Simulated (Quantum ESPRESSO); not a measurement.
**Core-hole calculation of the O K edge in AlBiO3 (R3c)**

Aim: the near-edge shape at the O K edge of AlBiO3 (R3c), and what the core hole does to it.

Calculated with Quantum ESPRESSO 7.5; X-ray absorption near-edge structure, plane-wave PAW PBEsol, one-electron final states by a Lanczos continued fraction, without spin-orbit coupling.

## Step 1: Starting point

The structure is trigonal, space group R3c (No. 161). Conventional cell: a = 5.375 Å, b = 5.375 Å, c = 13.393 Å, α = 90.00°, β = 90.00°, γ = 120.00°. Bi has 6 O at 2.25 to 2.60 Å nearest. Nearest to Al lie 6 O at 1.85 to 2.00 Å. Nearest to O lie 2 Al at 1.85 to 2.00 Å and 2 Bi at 2.25 to 2.60 Å. Farther neighbours and most contacts between anions are not listed.

## Step 2: The field without a hole

The ground state comes first: it tells whether the system has a gap, which decides how the excited electron is treated.

The input, scf.in:

```
&control
   calculation='scf', prefix='x', pseudo_dir='../pp', outdir='tmp', tprnfor=.true.
/
&system
   ibrav=0, nat=10, ntyp=4, nbnd=44
   ecutwfc=50, ecutrho=510
   occupations='smearing', smearing='mv', degauss=0.015
/
&electrons
   conv_thr=1.0e-07, electron_maxstep=120
   mixing_beta=0.5
/
ATOMIC_SPECIES
Bi 1.0 Bi.pbesol-dn-kjpaw.UPF
Al 1.0 Al.pbesol-nl-kjpaw.UPF
O3 1.0 O.pbesol-n-kjpaw.UPF
O 1.0 O.pbesol-n-kjpaw.UPF
CELL_PARAMETERS angstrom
  2.68772894 1.55176102 4.46445000
  -2.68772894 1.55176102 4.46445000
  0.00000000 -3.10352205 4.46445000
ATOMIC_POSITIONS crystal
Bi   0.50000000 0.50000000 0.50000000
Bi   0.00000000 0.00000000 0.00000000
Al   0.27780000 0.27780000 0.27780000
Al   0.77780000 0.77780000 0.77780000
O3   0.06460000 0.55180000 0.00930000
O    0.55180000 0.00930000 0.06460000
O    0.00930000 0.06460000 0.55180000
O    0.50930000 0.05180000 0.56460000
O    0.56460000 0.50930000 0.05180000
O    0.05180000 0.56460000 0.50930000
K_POINTS automatic
6 6 6 0 0 0
```

The input, Bi.pbesol-dn-kjpaw.ld1.in:

```
&input
   title='Bi', zed=83., rel=1, iswitch=3, dft='PBESOL',
   config='[Xe] 4f14 6s2 6p3 5d10'
/
&inputp
   file_pseudopw='Bi.pbesol-dn-kjpaw.UPF', author='',
   lpaw=.true.,
   pseudotype=3,
   lloc=-1,
   rcloc=2.1,
   which_augfun='PSQ',
   rmatch_augfun_nc=.true.,
   nlcc=.true.,
   new_core_ps=.true.,
   rcore=1.6,
   tm=.true.,
   lgipaw_reconstruction=.true., use_paw_as_gipaw=.true.
/
6
6S  1  0  2.00  0.00  1.70  2.00  0.0
6S  1  0  0.00  4.00  1.70  2.00  0.0
6P  2  1  3.00  0.00  2.20  2.40  0.0
6P  2  1  0.00  6.00  2.20  2.40  0.0
5D  3  2 10.00  0.00  0.90  1.60  0.0
5D  3  2  0.00  6.00  0.90  1.60  0.0
```

The input, Al.pbesol-nl-kjpaw.ld1.in:

```
&input
   title='Al', zed=13., rel=1, iswitch=3, dft='PBESOL',
   config='[Ne] 3s2 3p1 3d-1'
/
&inputp
   file_pseudopw='Al.pbesol-nl-kjpaw.UPF', author='',
   lpaw=.true.,
   pseudotype=3,
   lloc=2,
   which_augfun='PSQ',
   rmatch_augfun_nc=.true.,
   nlcc=.true.,
   new_core_ps=.true.,
   rcore=1.8,
   tm=.true.,
   lgipaw_reconstruction=.true., use_paw_as_gipaw=.true.
/
5
3S  1  0  2.00  0.00  1.50  1.90  0.0
3S  1  0  0.00  6.00  1.50  1.90  0.0
3P  2  1  1.00  0.00  1.50  1.90  0.0
3P  2  1  0.00  3.50  1.50  1.90  0.0
3D  3  2  0.00  1.00  1.90  1.90  0.0
```

The input, O.pbesol-n-kjpaw.ld1.in:

```
&input
   title='O', zed=8., rel=1, iswitch=3, dft='PBESOL',
   config='[He] 2s2 2p4'
/
&inputp
   file_pseudopw='O.pbesol-n-kjpaw.UPF', author='',
   lpaw=.true.,
   pseudotype=3,
   lloc=-1,
   rcloc=1.1,
   which_augfun='PSQ',
   rmatch_augfun_nc=.true.,
   nlcc=.true.,
   new_core_ps=.true.,
   rcore=0.7,
   tm=.true.,
   lgipaw_reconstruction=.true., use_paw_as_gipaw=.true.
/
4
2S  1  0  2.00  0.00  1.00  1.30  0.0
2S  1  0  0.00  1.00  1.00  1.30  0.0
2P  2  1  4.00  0.00  0.90  1.35  0.0
2P  2  1  0.00  0.05  0.90  1.35  0.0
```

On the command line:

```sh
> OMP_NUM_THREADS=1 mpirun --oversubscribe --bind-to none -np 4 pw.x -nk 4 -in scf.in > scf.out
```

Output:

```text
     [... banner and references ...]
G-vector sticks info
     --------------------

     Using Slab Decomposition

     bravais-lattice index     =            0
     lattice parameter (alat)  =      10.2748  a.u.
     unit-cell volume          =     753.9215 (a.u.)^3
     number of atoms/cell      =           10
     number of atomic types    =            4
     number of electrons       =        72.00
     number of Kohn-Sham states=           44
     kinetic-energy cutoff     =      50.0000  Ry
     charge density cutoff     =     510.0000  Ry
     scf convergence threshold =      1.0E-07
     mixing beta               =       0.5000
     number of iterations used =            8  plain     mixing
     Exchange-correlation= SLA  PW   PSX  PSC
                           (   1   4  10   8   0   0   0)

     celldm(1)=  10.274822  celldm(2)=   0.000000  celldm(3)=   0.000000
     celldm(4)=   0.000000  celldm(5)=   0.000000  celldm(6)=   0.000000

     crystal axes: (cart. coord. in units of alat)
               a(1) = (   0.494322   0.285397   0.821093 )
               a(2) = (  -0.494322   0.285397   0.821093 )
               a(3) = (   0.000000  -0.570794   0.821093 )

     reciprocal axes: (cart. coord. in units 2 pi/alat)
               b(1) = (  1.011486  0.583982  0.405963 )
               b(2) = ( -1.011486  0.583982  0.405963 )
               b(3) = ( -0.000000 -1.167964  0.405963 )

     PseudoPot. #1 for Bi:     Pseudo is Projector augmented-wave + core cor, Zval = 15.0

     PseudoPot. #2 for Al:     Pseudo is Projector augmented-wave + core cor, Zval =  3.0

     ../pp/O.pbesol-n-kjpaw.UPF
     Pseudo is Projector augmented-wave + core cor, Zval =  6.0
     Shape of augmentation charge: PSQ
     Using radial grid of 1095 points,  4 beta functions with:
                l(1) =   0
                l(2) =   0
                l(3) =   1
                l(4) =   1
     Q(r) pseudized with 0 coefficients

     ../pp/O.pbesol-n-kjpaw.UPF
     Pseudo is Projector augmented-wave + core cor, Zval =  6.0
     Shape of augmentation charge: PSQ
     Using radial grid of 1095 points,  4 beta functions with:
                l(1) =   0
                l(2) =   0
                l(3) =   1
                l(4) =   1
     Q(r) pseudized with 0 coefficients

     atomic species   valence    mass     pseudopotential
     Bi               15.00     1.00000     Bi( 1.00)
     Al                3.00     1.00000     Al( 1.00)
     O3                6.00     1.00000     O ( 1.00)
     O                 6.00     1.00000     O ( 1.00)

     No symmetry found

   Cartesian axes

     site n.     atom                  positions (alat units)
         1        Bi     tau(   1) = (   0.0000000  -0.0000000   1.2316400  )
         2        Bi     tau(   2) = (   0.0000000   0.0000000   0.0000000  )
         3        Al     tau(   3) = (   0.0000000  -0.0000000   0.6842992  )
         4        Al     tau(   4) = (   0.0000000  -0.0000000   1.9159391  )
         5        O3     tau(   5) = (  -0.2408337   0.1706103   0.5137581  )
         6        O      tau(   6) = (   0.2681697   0.1232630   0.5137581  )
         7        O      tau(   7) = (  -0.0273360  -0.2938733   0.5137581  )
         8        O      tau(   8) = (   0.2261524  -0.1621340   0.9243047  )
         9        O      tau(   9) = (   0.0273360   0.2769207   0.9243047  )
        10        O      tau(  10) = (  -0.2534884  -0.1147867   0.9243047  )

     number of k points=   112  Marzari-Vanderbilt smearing, width (Ry)=  0.0150

     Number of k-points >= 100: set verbosity='high' to print them.

     Dense  grid:   146671 G-vectors     FFT dimensions: (  75,  75,  75)

     Smooth grid:    36067 G-vectors     FFT dimensions: (  48,  48,  48)

     Initial potential from superposition of free atoms

     starting charge      71.9941, renormalised to      72.0000
     Starting wfcs are   50 randomized atomic wfcs
     Checking if some PAW data can be deallocated...

     per-process dynamical memory:   178.1 Mb

     Self-consistent Calculation

     iteration #  1     ecut=    50.00 Ry     beta= 0.50
     Davidson diagonalization with overlap
     ethr =  1.00E-02,  avg # of iterations =  2.0

     total energy              =   -2113.12110069 Ry
     estimated scf accuracy    <       3.35466123 Ry

     iteration #  2     ecut=    50.00 Ry     beta= 0.50
     Davidson diagonalization with overlap
     ethr =  4.66E-03,  avg # of iterations =  3.7

     total energy              =   -2114.54511606 Ry
     estimated scf accuracy    <       0.82610904 Ry

     iteration #  3     ecut=    50.00 Ry     beta= 0.50
     Davidson diagonalization with overlap
     ethr =  1.15E-03,  avg # of iterations =  2.0

     total energy              =   -2114.70407026 Ry
     estimated scf accuracy    <       0.08359252 Ry

     iteration #  4     ecut=    50.00 Ry     beta= 0.50
     Davidson diagonalization with overlap
     ethr =  1.16E-04,  avg # of iterations =  7.2

     total energy              =   -2114.74347465 Ry
     estimated scf accuracy    <       0.01105485 Ry

     iteration #  5     ecut=    50.00 Ry     beta= 0.50
     Davidson diagonalization with overlap
     ethr =  1.54E-05,  avg # of iterations =  5.4

     total energy              =   -2114.74868292 Ry
     estimated scf accuracy    <       0.00057069 Ry

[...]
total energy              =   -2114.74882561 Ry
[...]
iteration # 12     ecut=    50.00 Ry     beta= 0.50
     Davidson diagonalization with overlap
     ethr =  1.03E-09,  avg # of iterations =  3.0

     total energy              =   -2114.74882551 Ry
     estimated scf accuracy    <       0.00000048 Ry

     iteration # 13     ecut=    50.00 Ry     beta= 0.50
     Davidson diagonalization with overlap
     ethr =  6.71E-10,  avg # of iterations =  4.0

     total energy              =   -2114.74882577 Ry
     estimated scf accuracy    <       0.00000012 Ry

     iteration # 14     ecut=    50.00 Ry     beta= 0.50
     Davidson diagonalization with overlap
     ethr =  1.63E-10,  avg # of iterations =  1.5

     End of self-consistent calculation

     Number of k-points >= 100: set verbosity='high' to print the bands.

     the Fermi energy is    12.0775 ev

!    total energy              =   -2114.74882575 Ry
     total all-electron energy =    -87971.123446 Ry
     estimated scf accuracy    <       0.00000003 Ry
     smearing contrib. (-TS)   =      -0.00000000 Ry
     internal energy E=F+TS    =   -2114.74882575 Ry

     The total energy is F=E-TS. E is the sum of the following terms:
     one-electron contribution =     -85.91037206 Ry
     hartree contribution      =     103.69187707 Ry
     xc contribution           =    -114.69439626 Ry
     ewald contribution        =    -404.39186995 Ry
     one-center paw contrib.   =   -1613.44406455 Ry

     convergence has been achieved in  14 iterations

     Forces acting on atoms (cartesian axes, Ry/au):

     atom    1 type  1   force =    -0.00000038   -0.00000232    0.02024165
     atom    2 type  1   force =     0.00000094    0.00000087    0.02023679
     atom    3 type  2   force =     0.00000024   -0.00000016    0.01075817
     atom    4 type  2   force =    -0.00000014    0.00000000    0.01075802
     atom    5 type  3   force =    -0.00466907    0.00492092   -0.01033165
     atom    6 type  4   force =     0.00659687    0.00158436   -0.01033246
     atom    7 type  4   force =    -0.00192597   -0.00650460   -0.01033166
     atom    8 type  4   force =    -0.00659824    0.00158304   -0.01033315
     atom    9 type  4   force =     0.00192557   -0.00650255   -0.01033316
     atom   10 type  4   force =     0.00467018    0.00492043   -0.01033255

     Total force =     0.044355     Total SCF correction =     0.000115

     XML data file, charge density, pseudopotentials, collected wavefunctions

=------------------------------------------------------------------------------=
   JOB DONE.
=------------------------------------------------------------------------------=
```

Elapsed: 1.9 min, on 4 MPI ranks of Intel Xeon 6975P-C (Granite Rapids), shared host; peak memory 0.32 GiB; 7.4 min of CPU time.

Absorbing atoms carry a label of their own (element plus a letter or digit), as the spectrum program needs them as separate species.

The mesh shows a gap of 2.84 eV, so the hole is first treated in a charged cell, without the excited electron.

## Step 3: Spectrum without a core hole, O atom 5

Without a hole the spectrum is the empty density of states of the right symmetry on the absorber, weighted by matrix elements. It needs only the small cell and serves as the baseline.

The absorber has 1 Al at 1.85 Å, 1 Al at 2.00 Å and 1 Bi at 2.25 Å (distorted T-shaped, site symmetry 1).

The input, xspectra.in:

```
&input_xspectra
   calculation='xanes_dipole', edge='K'
   prefix='x', outdir='tmp', xiabs=3, xe0=11.9197
   xonly_plot=.false., x_save_file='xanes.sav'
   xniter=3000, xcheck_conv=20, xerror=0.005
   xcoordcrys=.false., xepsilon(1)=1, xepsilon(2)=0, xepsilon(3)=0
/
&plot
   xnepoint=413, xemin=-10, xemax=45, terminator=.true., cut_occ_states=.true.
   xgamma=0.4
/
&pseudos
   filecore='../O.wfc'
/
&cut_occ
   cut_desmooth=0.1, cut_stepl=0.05, cut_stepu=0.05, cut_ierror=1e-5
/
5 5 5 0 0 0
```

On the command line:

```sh
> OMP_NUM_THREADS=1 mpirun --oversubscribe --bind-to none -np 4 xspectra.x -nk 4 -in xspectra.in > xspectra.out
```

Output:

```text
     [... banner and references ...]
Reading input_file

     calculation: xanes_dipole

     xepsilon  [cartesian coordinates]:   1.000000   0.000000   0.000000

     xonly_plot: FALSE
        => complete calculation: Lanczos + spectrum plot

     filecore (core-wavefunction file): ../O.wfc

     main plot parameters:
        cut_occ_states: TRUE
        gamma_mode:  constant
        -> using xgamma [eV]:  0.40
        xemin [eV]: -10.00
        xemax [eV]:  45.00
        xnepoint:  413
        xe0 [eV]:  11.919700 (energy zero read in input file)

[...]
Results of STEP 1 successfully written in x_save_file
     x_save_file name:
     ->  xanes.sav
     x_save_file version:  2

     ... End STEP 1 ...

     ... Begin STEP 2 ...

     The spectrum is calculated using the following parameters:
        xe0 [eV]:   11.9197
        the occupied states are elimintate from the spectrum
        xemin [eV]: -10.00
        xemax [eV]:  45.00
        xnepoint:  413
        constant broadening parameter [eV]:    0.400
        Core level energy [eV]:  -543.1
         (from electron binding energy of neutral atoms in X-ray data booklet)

     Cross-section successfully written in xanes.dat

     ... End STEP 2 ...

                                END JOB XSpectra
```

Run time: 1.9 min. Hardware: 4 MPI ranks; peak memory 0.22 GiB.

The O K spectrum, O atom 5, no core hole (energy from the lowest empty level; intensity scaled to a mean of 1 over the first 20 eV; the points at xe0, where the cut of filled states can leave a spike, are interpolated; polarised curves are means over the symmetry-equivalent atoms):

```tsv
E (eV)	isotropic	ε ⊥ c	ε ∥ c
-2.0	0.05	0.05	0.05
-1.5	0.06	0.06	0.06
-1.0	0.07	0.07	0.08
-0.5	0.10	0.10	0.11
0.0	0.17	0.16	0.18
0.5	0.31	0.30	0.32
1.0	0.58	0.56	0.61
1.5	0.78	0.77	0.79
2.0	1.11	1.11	1.12
2.5	1.60	1.60	1.60
3.0	2.00	1.94	2.11
3.5	1.71	1.57	1.98
4.0	1.13	0.99	1.42
4.5	0.57	0.50	0.72
5.0	0.38	0.34	0.46
5.5	0.39	0.36	0.46
6.0	0.42	0.39	0.48
6.5	0.63	0.59	0.71
7.0	0.65	0.62	0.71
7.5	0.73	0.69	0.79
8.0	0.72	0.70	0.77
8.5	0.91	0.86	0.99
9.0	1.13	1.08	1.24
9.5	1.39	1.32	1.54
10.0	2.08	2.02	2.20
10.5	2.63	2.65	2.59
11.0	2.00	2.07	1.86
11.5	1.69	1.72	1.64
12.0	1.52	1.52	1.51
12.5	1.42	1.44	1.38
13.0	1.37	1.40	1.32
13.5	1.32	1.34	1.27
14.0	1.07	1.10	0.99
14.5	0.71	0.74	0.65
15.0	0.63	0.67	0.56
15.5	0.73	0.78	0.63
16.0	0.64	0.67	0.58
16.5	0.62	0.63	0.60
17.0	0.62	0.63	0.60
17.5	0.63	0.66	0.56
18.0	0.66	0.70	0.59
18.5	0.67	0.73	0.57
19.0	0.68	0.74	0.56
19.5	0.70	0.75	0.60
20.0	0.73	0.76	0.67
20.5	0.73	0.75	0.68
21.0	0.75	0.78	0.69
21.5	0.71	0.74	0.67
22.0	0.62	0.65	0.56
22.5	0.60	0.63	0.55
23.0	0.59	0.61	0.55
23.5	0.64	0.66	0.60
24.0	0.72	0.75	0.66
24.5	0.70	0.73	0.65
25.0	0.71	0.72	0.70
25.5	0.70	0.68	0.73
26.0	0.69	0.66	0.76
26.5	0.59	0.53	0.69
27.0	0.55	0.48	0.69
27.5	0.56	0.51	0.66
28.0	0.60	0.58	0.64
28.5	0.60	0.58	0.64
29.0	0.65	0.61	0.72
29.5	0.74	0.69	0.84
30.0	0.77	0.72	0.88
30.5	0.78	0.73	0.87
31.0	0.67	0.63	0.74
31.5	0.58	0.56	0.63
32.0	0.54	0.51	0.60
```

Main maxima below 24 eV (height): 3.0 eV (2.00), 7.4 eV (0.74), 10.5 eV (2.66), 15.4 eV (0.74) and 21.2 eV (0.76). A K edge sees empty p states on the absorber.

## Step 4: Another broadening

The final state's lifetime shortens with energy, so measured features broaden above the edge; the saved Lanczos coefficients are redrawn with a width that grows.

The input, xspectra_plot.in:

```
&input_xspectra
   calculation='xanes_dipole', edge='K'
   prefix='x', outdir='tmp', xiabs=3, xe0=11.9197
   xonly_plot=.true., x_save_file='xanes.sav'
   xniter=3000, xcheck_conv=20, xerror=0.005
   xcoordcrys=.false., xepsilon(1)=1, xepsilon(2)=0, xepsilon(3)=0
/
&plot
   xnepoint=413, xemin=-10, xemax=45, terminator=.true., cut_occ_states=.true.
   gamma_mode='variable', gamma_energy(1)=4, gamma_energy(2)=25, gamma_value(1)=0.3, gamma_value(2)=2.5
/
&pseudos
   filecore='../O.wfc'
/
&cut_occ
   cut_desmooth=0.1, cut_stepl=0.05, cut_stepu=0.05, cut_ierror=1e-5
/
5 5 5 0 0 0
```

On the command line:

```sh
> OMP_NUM_THREADS=1 xspectra.x -in xspectra_plot.in > xspectra_plot.out
```

Output:

```text
     [... banner and references ...]
Reading input_file
     -------------------------------------------------------------------------

     calculation: xanes_dipole

     xonly_plot: TRUE
        => only the spectrum plot

     main plot parameters:
        cut_occ_states: TRUE
        gamma_mode:  variable
        -> first, constant up to point ( 4.00, 0.30) [eV]
        -> then, linear up to point (25.00, 2.50) [eV]
        -> finally, constant up to xemax
        xemin [eV]: -10.00
        xemax [eV]:  45.00
        xnepoint:  413
[...]
xemin [eV]: -10.00
        xemax [eV]:  45.00
        xnepoint:  413
        energy-dependent broadening parameter:
         -> first, constant up to point ( 4.00, 0.30) [eV]
         -> then, linear up to point (25.00, 2.50) [eV]
         -> finally, constant up to xemax
        Core level energy [eV]:  -543.1
         (from electron binding energy of neutral atoms in X-ray data booklet)

     Cross-section successfully written in xanes.dat

     -------------------------------------------------------------------------
                                END JOB XSpectra
     -------------------------------------------------------------------------
[key lines of the parts left out:]
Fermi level [eV]:  10.4986
```

Wall time 5.5 s (1 MPI rank); peak memory 0.05 GiB.

With a Lorentzian half width 0.3 eV up to 4 eV, rising linearly to 2.5 eV at 25 eV (counted from xe0, 1.4 eV below the zero used here), the maxima are 3.0 eV (2.15) and 10.5 eV (1.77).

## Step 5: Cell without a hole, the energy reference

The photon energy needs a difference of total energies, so the cell and mesh of the coming hole run are first run without a hole.

The input, scf.in:

```
&control
   calculation='scf', prefix='x', pseudo_dir='../pp', outdir='tmp', tprnfor=.true.
/
&system
   ibrav=0, nat=10, ntyp=3, nbnd=40
   ecutwfc=50, ecutrho=510
   occupations='fixed'
/
&electrons
   conv_thr=1.0e-07, electron_maxstep=120
   mixing_beta=0.5
/
ATOMIC_SPECIES
Bi 1.0 Bi.pbesol-dn-kjpaw.UPF
Al 1.0 Al.pbesol-nl-kjpaw.UPF
O 1.0 O.pbesol-n-kjpaw.UPF
CELL_PARAMETERS angstrom
  -5.37545787 0.00000000 0.00000000
  2.68772894 -4.65528307 0.00000000
  2.68772894 1.55176102 4.46445000
ATOMIC_POSITIONS crystal
Bi   0.00000000 0.50000000 0.50000000
Bi   0.00000000 0.00000000 0.00000000
Al   0.55560000 0.27780000 0.83340000
Al   0.55560000 0.77780000 0.33340000
O    0.56110000 0.00930000 0.62570000
O    0.07390000 0.06460000 0.62570000
O    0.61640000 0.55180000 0.62570000
O    0.61640000 0.56460000 0.12570000
O    0.56110000 0.05180000 0.12570000
O    0.07390000 0.50930000 0.12570000
K_POINTS automatic
5 5 5 0 0 0
```

On the command line:

```sh
> OMP_NUM_THREADS=1 mpirun --oversubscribe --bind-to none -np 4 pw.x -nk 4 -in scf.in > scf.out
```

Output:

```text
     [... banner and references ...]
[banner, memory and clock lines left out]
using ibrav=0 with symmetry is DISCOURAGED, use correct ibrav instead

     G-vector sticks info

     bravais-lattice index     =            0
     lattice parameter (alat)  =      10.1581  a.u.
     unit-cell volume          =     753.9215 (a.u.)^3
     number of atoms/cell      =           10
     number of atomic types    =            3
     number of electrons       =        72.00
[...]
Forces acting on atoms (cartesian axes, Ry/au):

     atom    1 type  1   force =     0.00000000    0.00000000    0.02028192
     atom    2 type  1   force =     0.00000000   -0.00000000    0.02028192
     atom    3 type  2   force =     0.00000000    0.00000000    0.01074985
[...]
atom    9 type  3   force =     0.00192497   -0.00651807   -0.01034392
     atom   10 type  3   force =     0.00468233    0.00492611   -0.01034392

     Total force =     0.044418     Total SCF correction =     0.000068

     XML data file, charge density, pseudopotentials, collected wavefunctions
[key lines of the parts left out:]
!    total energy              =   -2114.74883007 Ry
convergence has been achieved in  12 iterations
```

The job ended after 28 s (4 MPI ranks; peak memory 0.26 GiB; 1.8 min of CPU time).

Reference energy: -1196908.109 eV with the cores included.

(Continued in part 2 of 4.)

[Banner, clock and machine lines of the logs are left out without a mark of their own.]

[Logs are printed without paths, hosts, clocks, repeated set-up lines and the standing remarks that a program may print on its own settings, such as how far it seeks lower states.]

[Hosts, paths, dates, database ids (printed as entryN), source tags and the programs' standing remarks are cut or masked in the printed files.]

[Lists of maxima count a maximum above −3 eV only where it reaches 4 % of the highest in the window and stands out from its surroundings by 2 % of it (1.5 % where it reaches 55 %); shoulders and weaker maxima are passed over, and of the rest the first, up to two pre-edge ones and the few strongest are named.]
